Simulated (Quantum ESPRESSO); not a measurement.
Consider YB2 (P6/mmm).

```
CELL_PARAMETERS angstrom
3.30420 0.00000 0.00000
-1.65210 2.86152 0.00000
0.00000 0.00000 3.84650
ATOMIC_POSITIONS crystal
Y 0.00000 0.00000 0.00000
B 0.66667 0.33333 0.50000
B 0.33333 0.66667 0.50000
```

Absorber: atom 1, with 12 B at 2.71 Å (12-fold, site symmetry 6/mmm). Method: Quantum ESPRESSO XSpectra, LDA, excited-electron core hole (neutral cell), 18-atom cell with 5.7 Å between holes, 5×5×3 k points, dipole transitions, Lorentzian half width 0.75 eV up to 4 eV, rising linearly to 1.75 eV at 25 eV (not a setting of the program: the run's 0.4 eV curve was folded afterwards with a further Lorentzian).

Q: Where do the maxima of the Y L₃ edge fall?

Main maxima up to 30 eV above the zero (height): 4.2 eV (2.72) and 26.6 eV (0.66). At an L edge the dipole rule selects empty d (and weakly s) states on the absorber, and the strong line at the onset measures the empty part of its d band. 

The Y L₃ spectrum (energy from the energy zero of the input (xe0, at the border of filled and empty states); intensity scaled to a mean of 1 over the first 20 eV; folded afterwards to Lorentzian half width 0.75 eV up to 4 eV, rising linearly to 1.75 eV at 25 eV; the points at xe0, where the cut of filled states can leave a spike, are interpolated; polarised curves are means over the symmetry-equivalent atoms):

```csv
E (eV),isotropic,ε ⊥ c,ε ∥ c
-2.0,0.15,0.14,0.16
-1.5,0.18,0.18,0.20
-1.0,0.25,0.23,0.27
-0.5,0.35,0.33,0.40
0.0,0.54,0.50,0.61
0.5,0.72,0.67,0.80
1.0,0.83,0.79,0.91
1.5,1.02,0.98,1.11
2.0,1.33,1.28,1.44
2.5,1.66,1.63,1.73
3.0,2.02,1.99,2.08
3.5,2.37,2.32,2.46
4.0,2.68,2.63,2.77
4.5,2.63,2.59,2.72
5.0,2.29,2.27,2.33
5.5,2.04,2.06,2.00
6.0,1.83,1.89,1.72
6.5,1.61,1.65,1.52
7.0,1.41,1.44,1.35
7.5,1.23,1.24,1.20
8.0,1.08,1.07,1.08
8.5,0.95,0.95,0.96
9.0,0.84,0.83,0.85
9.5,0.76,0.75,0.78
10.0,0.72,0.70,0.75
10.5,0.70,0.68,0.73
11.0,0.66,0.64,0.70
11.5,0.61,0.59,0.63
12.0,0.55,0.54,0.56
12.5,0.50,0.50,0.49
13.0,0.46,0.47,0.43
13.5,0.43,0.45,0.39
14.0,0.42,0.44,0.37
14.5,0.41,0.44,0.36
15.0,0.42,0.45,0.37
15.5,0.44,0.46,0.39
16.0,0.46,0.48,0.41
16.5,0.47,0.49,0.43
17.0,0.48,0.50,0.45
17.5,0.50,0.51,0.47
18.0,0.50,0.52,0.48
18.5,0.50,0.51,0.48
19.0,0.50,0.50,0.48
19.5,0.49,0.49,0.47
20.0,0.48,0.49,0.46
20.5,0.48,0.49,0.46
21.0,0.49,0.50,0.47
21.5,0.51,0.51,0.50
22.0,0.53,0.53,0.52
22.5,0.55,0.55,0.55
23.0,0.57,0.57,0.57
23.5,0.58,0.58,0.58
24.0,0.59,0.59,0.59
24.5,0.59,0.59,0.60
25.0,0.61,0.60,0.62
25.5,0.63,0.62,0.66
26.0,0.65,0.63,0.70
26.5,0.66,0.63,0.72
27.0,0.66,0.62,0.74
27.5,0.65,0.60,0.74
28.0,0.64,0.59,0.73
28.5,0.62,0.58,0.71
29.0,0.61,0.57,0.69
29.5,0.60,0.57,0.67
30.0,0.59,0.56,0.65
30.5,0.58,0.56,0.63
31.0,0.57,0.55,0.61
31.5,0.56,0.54,0.59
32.0,0.55,0.54,0.57
```

Only the L₃ part is meant: spin–orbit coupling of the core level isn't computed and the L₂ copy isn't added. The holes are only 5.7 Å apart, so the shape is probably not converged with cell size; no larger cell was run here. Lifetime broadening is put in by hand, and intensities beyond about 20 eV depend on it and on the partial waves; weight that the partial waves miss at high energy is lost. The structure is a published determination, not relaxed.

What the underlying runs cost (LDA, YB2, cutoff 43 Ry), all on 4 MPI ranks of Intel Xeon Platinum 8259CL at 2.50GHz (Skylake/Cascade Lake), shared host:

| program | run | atoms | k-mesh | core hole | wall time |
| --- | --- | --- | --- | --- | --- |
| Quantum ESPRESSO's pw.x | SCF | 3 | 9×9×7 | – | 5.3 s |
| Quantum ESPRESSO's pw.x | SCF | 18 | 5×5×4 | XCH | 60 s |
| Quantum ESPRESSO's xspectra.x | absorption spectrum | 18 | 5×5×3 | XCH | 14 min |

Each time is that of one step. Some steps read the files of earlier runs, which need not all be listed here.

[Banner, clock and machine lines of the logs are left out without a mark of their own.]

[Logs are printed without paths, hosts, clocks, repeated set-up lines and the standing remarks that a program may print on its own settings, such as how far it seeks lower states.]

[Hosts, paths, dates, database ids (printed as entryN), source tags and the programs' standing remarks are cut or masked in the printed files.]

[Lists of maxima count a maximum above −3 eV only where it reaches 4 % of the highest in the window and stands out from its surroundings by 2 % of it (1.5 % where it reaches 55 %); shoulders and weaker maxima are passed over, and of the rest the first, up to two pre-edge ones and the few strongest are named.]

[This study's Quantum ESPRESSO runs used version 7.5.]
